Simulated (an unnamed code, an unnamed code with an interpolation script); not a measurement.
An input for the unnamed code (CaTiO3 (I4/mcm)):

```yaml
crystal:
  lattice:
    - [-2.7492, 2.7492, 3.8914]
    - [2.7492, -2.7492, 3.8914]
    - [2.7492, 2.7492, -3.8914]
  atoms:
    - { symbol: Ca, position: [0.75, 0.25, 0.5] }
    - { symbol: Ca, position: [0.25, 0.75, 0.5] }
    - { symbol: Ti, position: [0.0, 0.0, 0.0] }
    - { symbol: Ti, position: [0.5, 0.5, 0.0] }
    - { symbol: O, position: [0.25, 0.25, 0.0] }
    - { symbol: O, position: [0.75, 0.75, 0.0] }
    - { symbol: O, position: [0.7284, 0.2284, 0.9568] }
    - { symbol: O, position: [0.2284, 0.2716, 0.5] }
    - { symbol: O, position: [0.2716, 0.7716, 0.0432] }
    - { symbol: O, position: [0.7716, 0.7284, 0.5] }
kpoints:
  mp_grid: { grid: [4, 4, 4] }
hamiltonian:
  xc: lda
  pseudopotentials: { kind: paw, paw: { folder: soft_1 }, xc_functional: pbe }
scf:
  occupations: { method: fixed }
gw:
  n_empty_bands: 490
  ecut_chi: 150.0
  qp_bands: [v18, c9]
  screening: { model: contour_deformation }
```

```sh
dft run input.yaml --threads 3 --pin off --max-ram 92160MiB --backend cuda --events-out ev --progress --plain --runs-dir out --devices 1 --max-vram 13GiB
```

Q: How long will it take on 1 × NVIDIA H100 80GB HBM3 (shared by 6 runs) with 3 threads of AMD EPYC 7R13 (Zen 3), shared host, and how much memory?

It took 1.8 min; on shared hardware allow 53 s to 3.6 min. Peak host memory was 1.7 GiB. The sizes that set the cost: 2277 plane waves a state, 13 irreducible k points, 530 bands summed, 531 plane waves in the screening and 9 SCF cycles.

The screening grows as filled bands × empty bands × pairs of k points, times the square of the screening basis for the matrix.

[Paths, hosts, dates, memory and timing lines, banners, echoed tables and standing remarks are left out of the program output.]

[Logs are printed without paths, hosts, clocks, repeated set-up lines and the standing remarks that a program may print on its own settings, such as how far it seeks lower states.]

[Runs of the session that timed out or met a known fault of the program may be left out.]

[Hosts, paths, dates, database ids (printed as entryN), source tags and the programs' standing remarks are cut or masked in the printed files.]
